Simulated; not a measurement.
**Magnetic state of EuZn2As2 from several starts**

Aim: find out whether EuZn2As2 carries moments, and which collinear order costs least.

Main program and level: unnamed code; LDA with U = 6 eV on Eu f; plane-wave spin-polarised DFT, collinear, default PAW files, self-consistent single point.

Experimental background.

“Canted antiferromagnetic order in EuZn2As2 single crystals” (2022, pmc:9427830) reports for EuZn2As2, trigonal, by VSM magnetization (single crystal from Sn flux, 2 K): moment (saturation moment per Eu) 7 μB [field-saturated moment, given as a rounded value matching the Eu2+ expectation].

In doubt: couplings from runs with rigid moments are approximate, which bears on exchange couplings and what follows from them.

### 1. The structure

It takes space group P-3m1 (No. 164, trigonal). The conventional cell has a = 4.207 Å, b = 4.207 Å, c = 7.088 Å, α = 90.00°, β = 90.00°, γ = 120.00°. Eu has 6 As at 3.08 Å nearest. Zn has 4 As at 2.53 to 2.59 Å nearest. As has 4 Zn at 2.53 to 2.59 Å and 3 Eu at 3.08 Å nearest. Farther neighbours are not listed.

### 2. Start 1: ferro +

The density is converged from the given moments; the state reached depends on that start.

All moments start parallel, the simplest order.

input.yaml reads:

```yaml
crystal:
  lattice:
    - [4.2070070711, 0.0, 0.0]
    - [-2.1035035355, 3.6433749974, 0.0]
    - [0.0, 0.0, 7.0875974526]
  atoms:
    - { symbol: Eu, position: [0.0, 0.0, 0.0], spin: 7.0 }
    - { symbol: Zn, position: [0.66666667, 0.33333333, 0.36750673] }
    - { symbol: Zn, position: [0.33333333, 0.66666667, 0.63249327] }
    - { symbol: As, position: [0.66666667, 0.33333333, 0.73305313] }
    - { symbol: As, position: [0.33333333, 0.66666667, 0.26694687] }
magnetization:
  spin_polarized: true
kpoints:
  mp_grid: { grid: [12, 12, 6] }
hamiltonian:
  xc: lda
  hubbard:
    sites: [{ species: Eu, l: f, u_eff: 6.0 }]
    projectors: ortho-atomic
scf:
  occupations: { method: fermi_dirac, width: 0.1 }
  lower_state_search: "off"
checkpoint:
  write: ground.run
  compress: false
  write_wavefunctions: false
  write_every: 100000
```

Launch:

```bash
$ dft run input.yaml --threads 4 --pin off --max-ram 8192MiB --backend cpu --events-out ev --progress --plain --runs-dir out
```

Numbers of over 12 decimals in the logs are rounded to 6 here.

Log:

```text
Engine: dft, aarch64-unknown-linux-gnu
Pseudopotentials: kind: paw
Pseudopotential: Eu, paw, valence charge 17, recommended cutoff 420 eV (normal), Eu.paw
Pseudopotential: Zn, paw, valence charge 12, recommended cutoff 420 eV (normal), Zn.paw
Pseudopotential: As, paw, valence charge 15, recommended cutoff 420 eV (normal), As.paw
Functional definition: SPW92
  exchange = slater_x
  correlation = pw_c
Crystal: 5 atoms, lattice volume = 108.637 Å³
Basis set: ecut = 420 eV, 2081 PW (Γ)
Bands: 47, of which v1, the nominal top of the filled ones, is band 36 counted from 1 (35 counted from 0)
Symmetry: 12 space group operations
Space group: P-3m1 (ITA 164), of the structure as read, at distance tolerance 4.8e-5 Å
Magnetic group: BNS 164.85 (UNI 1315), of the structure as read, at distance tolerance 4.8e-5 Å
k-points: 100 of 864
Non-local potential: Eu, projectors of the file, l = 0: 3, l = 1: 2, l = 2: 2, l = 3: 3
Non-local potential: Zn, projectors of the file, l = 0: 2, l = 1: 2, l = 2: 3, l = 3: 1
Non-local potential: As, projectors of the file, l = 0: 2, l = 1: 2, l = 2: 3, l = 3: 1
PAW form: soft (Blöchl's): semilocal exchange-correlation on the pseudo side does not see the compensation charge
PAW frozen core: Eu, regenerated for the run's functional, and the local potential with it (the file was generated under x = pbe(κ = 0.804, μ = 0.219515), c = pbe(β = 0.066725))
PAW frozen core: Zn, regenerated for the run's functional, and the local potential with it (the file was generated under x = pbe(κ = 0.804, μ = 0.219515), c = pbe(β = 0.066725))
PAW frozen core: As, regenerated for the run's functional, and the local potential with it (the file was generated under x = pbe(κ = 0.804, μ = 0.219515), c = pbe(β = 0.066725))
PAW one-centre angular grid: Eu, 590 points (default); XC on 64 Gauss nodes
PAW one-centre angular grid: Zn, 590 points (default); XC on 64 Gauss nodes
PAW one-centre angular grid: As, 590 points (default); XC on 64 Gauss nodes
Initial density: superposition of atomic densities (chi_scale 0.1, normalization cell)
Starting moments: Σ|m| = 7 μB on 1 of 5 sites
Initial wavefunctions: pseudopotential atomic-orbital guess
Functional: x = slater, c = lda
SCF iter   1: F=—  HF=-24608.429590 eV  |F-HF|=—  |Δ(HF+E_count)|=         —  Δρ=2.01e-1 (↑2.01e-1 ↓1.49e-1)  dr2=8.42e0  dr2_m=3.00e1  M=7.014 μB ∫|m|=7.528 μB  β_m=1.00  ethr=3.10e-3  ⟨swp⟩=6.2  Hψ=37238  notcnv=0
preconditioner: auto → Kerker (q_TF=auto, 2.542 Å⁻¹)  [metal: Δε(μ)=0.130 eV  Ē_g=10.389 eV  σ=0.100 eV  W_gap=0.29  n_scr=34 (ndim 8)  ℏωp=24.9 eV  f_vac=0.010  D(μ)=0.19/eV (n_scr^D=0)]
spin=Collinear: Kerker preconditioning applied to the charge; magnetization (m = ρ↑ − ρ↓) channel mixes plain (no charge-response kernel on spin).
SCF iter   2: F=—  HF=-24600.729047 eV  |F-HF|=—  |Δ(HF+E_count)|=    7.70e0  Δρ=3.91e-2 (↑3.91e-2 ↓1.81e-2)  dr2=3.40e0  dr2_m=5.83e-1  M=7.001 μB ∫|m|=7.321 μB  β_m=1.00  ethr=3.10e-3  ⟨swp⟩=3.0  Hψ=24037  notcnv=0  defer=807
preconditioner: auto → Resta (q_TF=auto, 2.542 Å⁻¹)  ε∞=6.1  [insulator: Δε(μ)=0.261 eV  Ē_g=11.064 eV  σ=0.100 eV  W_gap=0.54  n_scr=34 (ndim 8)  ℏωp=24.9 eV  f_vac=0.011  D(μ)=0.07/eV (n_scr^D=0)  ε∞_Penn≈6.1]
spin=Collinear: Resta preconditioning applied to the charge; magnetization (m = ρ↑ − ρ↓) channel mixes plain (no charge-response kernel on spin).
SCF iter   3: F=—  HF=-24603.042072 eV  |F-HF|=—  |Δ(HF+E_count)|=    2.31e0  Δρ=8.73e-3 (↑8.73e-3 ↓6.91e-3)  dr2=7.18e-1  dr2_m=4.96e-3  M=6.999 μB ∫|m|=7.226 μB  β_m=1.00  ethr=3.10e-3  ⟨swp⟩=3.3  Hψ=16542  notcnv=0  defer=778
SCF iter   4: F=—  HF=-24605.304107 eV  |F-HF|=—  |Δ(HF+E_count)|=    2.26e0  Δρ=5.27e-3 (↑5.27e-3 ↓2.93e-3)  dr2=3.49e-2  dr2_m=8.08e-3  M=6.994 μB ∫|m|=7.190 μB  β_m=0.30  ethr=1.01e-3  ⟨swp⟩=3.6  Hψ=18976  notcnv=0  defer=755
SCF iter   5: F=—  HF=-24607.431169 eV  |F-HF|=—  |Δ(HF+E_count)|=    2.13e0  Δρ=4.13e-3 (↑1.95e-3 ↓4.13e-3)  dr2=2.79e-2  dr2_m=5.56e-3  M=6.995 μB ∫|m|=7.182 μB  β_m=0.30  ethr=4.92e-5  ⟨swp⟩=2.7  Hψ=21264  notcnv=0  defer=728
Mixer restart at iter 5: flushing history
spin-set hold released at iteration 5 (site moments contracting): the magnetisation degrees of freedom join the quasi-Newton model from the next iteration; the mixer history was flushed
SCF iter   6: F=—  HF=-24608.030873 eV  |F-HF|=—  |Δ(HF+E_count)|=   6.00e-1  Δρ=3.82e-3 (↑2.55e-3 ↓3.82e-3)  dr2=1.38e-2  dr2_m=8.27e-3  M=6.994 μB ∫|m|=7.173 μB  β_m=0.61  ethr=3.93e-5  ⟨swp⟩=2.4  Hψ=17422  notcnv=0  defer=728
SCF iter   7: F=—  HF=-24608.543738 eV  |F-HF|=—  |Δ(HF+E_count)|=   5.13e-1  Δρ=1.09e-3 (↑9.86e-4 ↓1.09e-3)  dr2=1.40e-3  dr2_m=9.48e-4  M=6.994 μB ∫|m|=7.161 μB  β_m=0.68  ethr=1.95e-5  ⟨swp⟩=2.5  Hψ=20601  notcnv=0  defer=728
SCF iter   8: F=—  HF=-24608.545853 eV  |F-HF|=—  |Δ(HF+E_count)|=   2.11e-3  Δρ=1.31e-3 (↑1.31e-3 ↓3.50e-4)  dr2=1.43e-3  dr2_m=5.50e-4  M=6.994 μB ∫|m|=7.159 μB  β_m=0.69  ethr=1.97e-6  ⟨swp⟩=2.0  Hψ=17330  notcnv=0  defer=729
SCF iter   9: F=—  HF=-24608.545560 eV  |F-HF|=—  |Δ(HF+E_count)|=   2.94e-4  Δρ=2.01e-4 (↑1.86e-4 ↓2.01e-4)  dr2=1.58e-4  dr2_m=8.49e-6  M=6.994 μB ∫|m|=7.161 μB  β_m=0.72  ethr=1.97e-6  ⟨swp⟩=2.0  Hψ=14561  notcnv=0  defer=729
SCF iter  10: F=—  HF=-24608.545561 eV  |F-HF|=—  |Δ(HF+E_count)|=   1.46e-6  Δρ=1.03e-4 (↑1.03e-4 ↓8.92e-5)  dr2=5.59e-5  dr2_m=4.18e-7  M=6.994 μB ∫|m|=7.161 μB  β_m=0.68  ethr=2.22e-7  ⟨swp⟩=2.0  Hψ=13006  notcnv=0  defer=729
SCF iter  11: F=—  HF=-24608.545554 eV  |F-HF|=—  |Δ(HF+E_count)|=   7.48e-6  Δρ=5.84e-5 (↑5.83e-5 ↓5.84e-5)  dr2=1.85e-5  dr2_m=6.77e-9  M=6.994 μB ∫|m|=7.161 μB  β_m=0.77  ethr=7.88e-8  ⟨swp⟩=2.0  Hψ=13101  notcnv=0  defer=729
SCF iter  12: F=—  HF=-24608.545554 eV  |F-HF|=—  |Δ(HF+E_count)|=   3.02e-7  Δρ=2.06e-5 (↑2.06e-5 ↓1.77e-5)  dr2=2.50e-6  dr2_m=2.92e-8  M=6.994 μB ∫|m|=7.161 μB  β_m=0.84  ethr=2.61e-8  ⟨swp⟩=2.0  Hψ=10728  notcnv=0  defer=729
SCF iter  13: F=—  HF=-24608.545554 eV  |F-HF|=—  |Δ(HF+E_count)|=   2.68e-7  Δρ=4.25e-6 (↑4.25e-6 ↓3.82e-6)  dr2=1.26e-7  dr2_m=4.88e-10  M=6.994 μB ∫|m|=7.161 μB  β_m=0.81  ethr=3.52e-9  ⟨swp⟩=2.7  Hψ=16092  notcnv=0  defer=729
SCF iter  14: F=-24608.545554 eV  HF=-24608.545554 eV  |F-HF|=8.78e-9  |Δ(HF+E_count)|=   1.55e-8  Δρ=1.29e-6 (↑1.29e-6 ↓1.11e-6)  dr2=6.83e-9  dr2_m=5.94e-10  M=6.994 μB ∫|m|=7.161 μB  ethr=1.41e-10  ⟨swp⟩=11.7  Hψ=36438  notcnv=0
SCF 1 converged in 14 iterations: F = -24608.545554 eV  dr2 = 6.83e-9
  greatest PAW one-centre occupation: 1.000 electrons in one spin orbital (limit 2), on the Eu atom at site 0 (counted from 0), in its partial waves of l = 0
SCF converged after 14 iterations
Magnetization: 6.9938 μB (38.9969 up, 32.0031 down)
Absolute magnetization: 7.1601 μB (∫|ρ↑−ρ↓|, with the PAW one-centre terms)
Spin contamination: 0.0209 ħ² per cell (⟨S²⟩ above its minimum at these occupations)
Per-site moments (μB) at R_I (Å): [(6.889568, 1.270028), (-0.00550979, 1.044172), (-0.00550979, 1.044172), (-0.022955, 1.044172), (-0.022955, 1.044172)]
Free energy (F): -24608.545554 eV
Harris-Foulkes:  -24608.545554 eV  (|F-HF|=8.78e-9)
Internal energy: -24608.539991 eV  (E = F + TS)
E sigma→0 (E₀):  -24608.542773 eV
Entropy (-TS):   -0.005563 eV (-1.113 meV/atom)
Fermi energy:    10.304985 eV
--- Per-component energies (eV) ---
  E_band       = -407.316363
  E_kinetic    = 822.687072
  E_local      = -8812.999248  (includes V_loc(G=0)·N_el)
  E_nonlocal   = 388.686245
  E_hartree    = 4128.852938
  E_xc         = -604.980882
  E_vxc        = -469.212332  (∫ρ·V_xc dr)
  E_hubbard    = 0.184630  (on-site DFT+U / exact-exchange correction)
  E_vhub       = -20.515329  (the Hubbard potential's part of the band-sum identity)
  E_paw        = -13212.022643  (= ΣΔE_a)
  E_vpaw       = -573.664431  (= ΣTr[D̂ρ^β])
  E_aug_tail   = -0.000642  (compensation charges beyond the density's cutoff)
  E_ewald      = -7327.347093
  E_core_change = 8.399631  (= ΣΔE_core)
  E_smearing   = -0.005563  (= −TS)
  E_closure    = -0.000000  (closes the sum)
  Σ components = -24608.545554   (vs F -24608.545554, Δ=0.00e0)
Occupation matrices written to <dir>
```

Elapsed: 25 s, on 4 threads of Arm Neoverse V1, shared host; peak memory 1.1 GiB; 91 s of CPU time.

Site moment by atom:

```csv
atom,site moment (μB)
Eu1,6.89
Zn2,-0.01
Zn3,-0.01
As4,-0.02
As5,-0.02
```

The run ends ferromagnetic, with moments up to 6.89 μB.

### 3. Start 2: antiferro q=(0,1/2,0) +−

Wavevectors q are in fractions of the reciprocal vectors of the first cell as typed.

Now an order with opposed moments, at the same cutoff and smearing.

This order needs a doubled cell of 10 atoms.

input.yaml, the sections that differ from step 2:

```yaml
crystal:
  lattice:
    - [4.2070070711, 0.0, 0.0]
    - [-4.207007071, 7.2867499948, 0.0]
    - [0.0, 0.0, 7.0875974526]
  atoms:
    - { symbol: Eu, position: [0.0, 0.0, 0.0], spin: 7.0 }
    - { symbol: Eu, position: [0.0, 0.5, 0.0], spin: -7.0 }
    - { symbol: Zn, position: [0.66666667, 0.166666665, 0.36750673] }
    - { symbol: Zn, position: [0.66666667, 0.666666665, 0.36750673] }
    - { symbol: Zn, position: [0.33333333, 0.333333335, 0.63249327] }
    - { symbol: Zn, position: [0.33333333, 0.833333335, 0.63249327] }
    - { symbol: As, position: [0.66666667, 0.166666665, 0.73305313] }
    - { symbol: As, position: [0.66666667, 0.666666665, 0.73305313] }
    - { symbol: As, position: [0.33333333, 0.333333335, 0.26694687] }
    - { symbol: As, position: [0.33333333, 0.833333335, 0.26694687] }
kpoints:
  mp_grid: { grid: [12, 6, 6] }
# magnetization, hamiltonian, scf, checkpoint: as in step 2
```

Log:

```text
[...]
Crystal: 10 atoms, lattice volume = 217.273 Å³
Basis set: ecut = 420 eV, 4205 PW (Γ)
Bands: 94, of which v1, the nominal top of the filled ones, is band 71 counted from 1 (70 counted from 0)
Symmetry: 4 space group operations
[...]
k-points: 134 of 432
[...]
Starting moments: Σ|m| = 14 μB on 2 of 10 sites
Starting magnetic order: antiferromagnet; a translation exchanges its spin sublattices: spin-degenerate at every k-point
[...]
SCF iter   1: F=—  HF=-49216.995144 eV  |F-HF|=—  |Δ(HF+E_count)|=         —  Δρ=1.77e-1 (↑1.77e-1 ↓1.77e-1)  dr2=1.69e1  dr2_m=6.01e1  M=0.000 μB ∫|m|=14.808 μB  β_m=1.00  ethr=3.10e-3  ⟨swp⟩=5.9  Hψ=50426  notcnv=0  defer=47
[...]
SCF iter  14: F=-49217.083622 eV  HF=-49217.083622 eV  |F-HF|=2.55e-10  |Δ(HF+E_count)|=   5.32e-8  Δρ=1.42e-6 (↑1.42e-6 ↓1.42e-6)  dr2=1.43e-8  dr2_m=2.42e-9  M=0.000 μB ∫|m|=14.222 μB  ethr=7.04e-11  ⟨swp⟩=14.1  Hψ=58944  notcnv=0
SCF 1 converged in 14 iterations: F = -49217.083622 eV  dr2 = 1.43e-8
[...]
SCF converged after 14 iterations
Magnetization: 0.0000 μB (71.0000 up, 71.0000 down)
Absolute magnetization: 14.2252 μB (∫|ρ↑−ρ↓|, with the PAW one-centre terms)
[...]
Per-site moments (μB) at R_I (Å): [(6.889660, 1.270028), (-6.889660, 1.270028), (0.00193786, 1.044172), (-0.00193786, 1.044172), (-0.00193786, 1.044172), (0.00193786, 1.044172), (-0.0033491, 1.044172), (0.0033491, 1.044172), (0.0033491, 1.044172), (-0.0033491, 1.044172)]
Free energy (F): -49217.083622 eV
[...]
Internal energy: -49217.073254 eV  (E = F + TS)
E sigma→0 (E₀):  -49217.078438 eV
Entropy (-TS):   -0.010368 eV (-1.037 meV/atom)
Fermi energy:    10.296581 eV
[...]
Occupation matrices written to <dir>
```

Elapsed: 67 s, on 4 threads; peak memory 3.8 GiB; 4.4 min of CPU time.

Site moment by atom:

```csv
atom,site moment (μB)
Eu1,6.89
Eu2,-6.89
Zn3,0.00
Zn4,0.00
Zn5,0.00
Zn6,0.00
As7,0.00
As8,0.00
As9,0.00
As10,0.00
```

The run ends antiferromagnetic, with moments up to 6.89 μB, 0.749 meV an atom above the first run in free energy.

### 4. The states side by side

Lowest of the starts tried; no proof of the ground state. Ranking, by row:

```csv
typed order,final state,order kept,energy over the lowest (meV an atom),energy (meV a magnetic atom),largest moment (μB),net moment (μB a cell),atoms
ferro +,ferromagnetic,yes,0,0,6.89,6.994,5
"antiferro q=(0,1/2,0) +-",antiferromagnetic,yes,0.749,3.743,6.89,0,10
```

### 5. Outcome

| Item | Value |
| --- | --- |
| lowest state found | ferromagnetic (typed ferro +) |
| largest site moment in that state | 6.89 μB |
| net moment a cell in that state | 6.99 μB |
| next state | antiferromagnetic, 3.74 meV a magnetic atom higher |

What this shows: Of the runs that finished, the ferromagnetic state from the start «ferro +» lies lowest, with moments up to 6.89 μB, 3.7 meV a magnetic atom below the next, an antiferromagnetic state. The moments on Eu change by no more than 1 % between the orders, so they keep their size. A coupling run on the lowest state with moments reads a negative rotation (-0.26 meV a cell at q = (0.00, 0.00, -0.50) of its cell, a point of a coarse mesh), so another order, collinear or not, may lie lower; for orders in the ranking the self-consistent energies outweigh this reading.

To bear in mind: Only free energies at a smearing of 0.1 eV are compared; with states at the Fermi level the differences shift at zero width. Only 2 distinct end states were reached, which is no proof of the ground state: further patterns and wavevectors are not in the ranking. Computed site moments are spin alone, and a bulk measurement is set against the net moment of the parallel state; measured ones hold the orbital part as well. The cell is a computed entry of a database, at its computed volume; whether it is the phase that this substance takes at low temperature was not checked, so the results belong to this structure alone. The program's own search for lower states was off in the run that this rests on. The 4f shell is half filled, so it carries no orbital moment to first order.

Calculation against experiment:

| quantity | measured | LDA with U = 6 eV on Eu f |
| --- | --- | --- |
| moment (net of the parallel state, a Eu) (μB) | 7 | 6.99 (-0.1 %) |

Measured values from pmc:9427830 (2022).

Verdict: The moment is off by -0.1 %. No cell relaxation is part of this session.

[Logs and program files are shortened in this print: banners, set-up blocks, solver, clock and traceback lines can be left out without a mark of their own.]

[Logs are printed without paths, hosts, clocks, repeated set-up lines and the standing remarks that a program may print on its own settings, such as how far it seeks lower states.]

[Hosts, paths, dates, database ids (printed as entryN), source tags and the programs' standing remarks are cut or masked in the printed files.]

[Where a cell is said to come from a database of computed structures, the database is the Materials Project.]
